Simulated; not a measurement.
## Angle-resolved view of monolayer Ti5S8

The cell holds 13 atoms: 8 S and 5 Ti. Cell: a = 3.283 Å, b = 5.701 Å, c = 23.752 Å, α = 90.0°, β = 90.0°, γ = 90.0°. It derives from Ti5S8. How the cell was made: sheets cut from a layered crystal; 1 sheet.; then relaxed. Regions: L1, 2 atoms (2 S); L2, 2 atoms (2 Ti); L3, 2 atoms (2 S); mid, 1 atom (1 Ti); rest, 6 atoms (4 S and 2 Ti). Vacuum lies along c.

| Property | Result |
| --- | --- |
| method | DFT, LDA, plane-wave PAW, default files, scalar-relativistic |
| program | unnamed code |
| settings of one run | cutoff 420 eV, 12×8×1 k-mesh, Fermi-Dirac occupations, smearing width 0.05 eV, photon energies (21.2, 150, 900, 1486.7, 8047.8) eV, gaussian fwhm 0.15 eV, lorentzian fwhm at zero 0.1 eV, lorentzian slope 0.03 eV per eV, sample temperature 300 K, light linear, emission gaussian fwhm 0.5 eV, DOS method Gaussian, spectral half width 0.1 eV, supercell matrix ([1, 0, 0], [0, 1, 0], [0, 0, 1]), primitive lattice ([3.282582, 0.0, 0.0], [0.0, 5.701461, 0.0], [0.0, 0.0, 23.752092]) Å, paw, dipole on |
| cost | 4 runs, 24 min in all on 2 threads of Arm Neoverse V1, shared host (the runs of this entry) |
| notes | The program’s warnings: xc potential rough in thin density. The run has no spin polarisation and ends without a clear gap; magnetic or distorted states weren’t searched for. |
| work function | 5.73 eV (other face 5.83 eV) |
| Ti 3d centre of the filled part above −10 eV, from the plotted curve, middle | -3.03 eV |

The Fermi level of monolayer Ti5S8 lies 5.73 eV (other face 5.83 eV) below the vacuum. At 21.2 eV the valence spectrum has its highest listed peaks within 10.8 eV at 0.2 eV (Ti 3d), 3.0 eV (S 3p), 4.2 eV (S 3p) and 6.0 eV (S 3p).

[Hosts, paths, dates, database ids (printed as entryN), source tags and the programs' standing remarks are cut or masked in the printed files.]

[Maps of the electrostatic potential energy from the program leave out the sawtooth potential of an applied field or a dipole correction, so their vacuum need not be flat; work functions include it.]
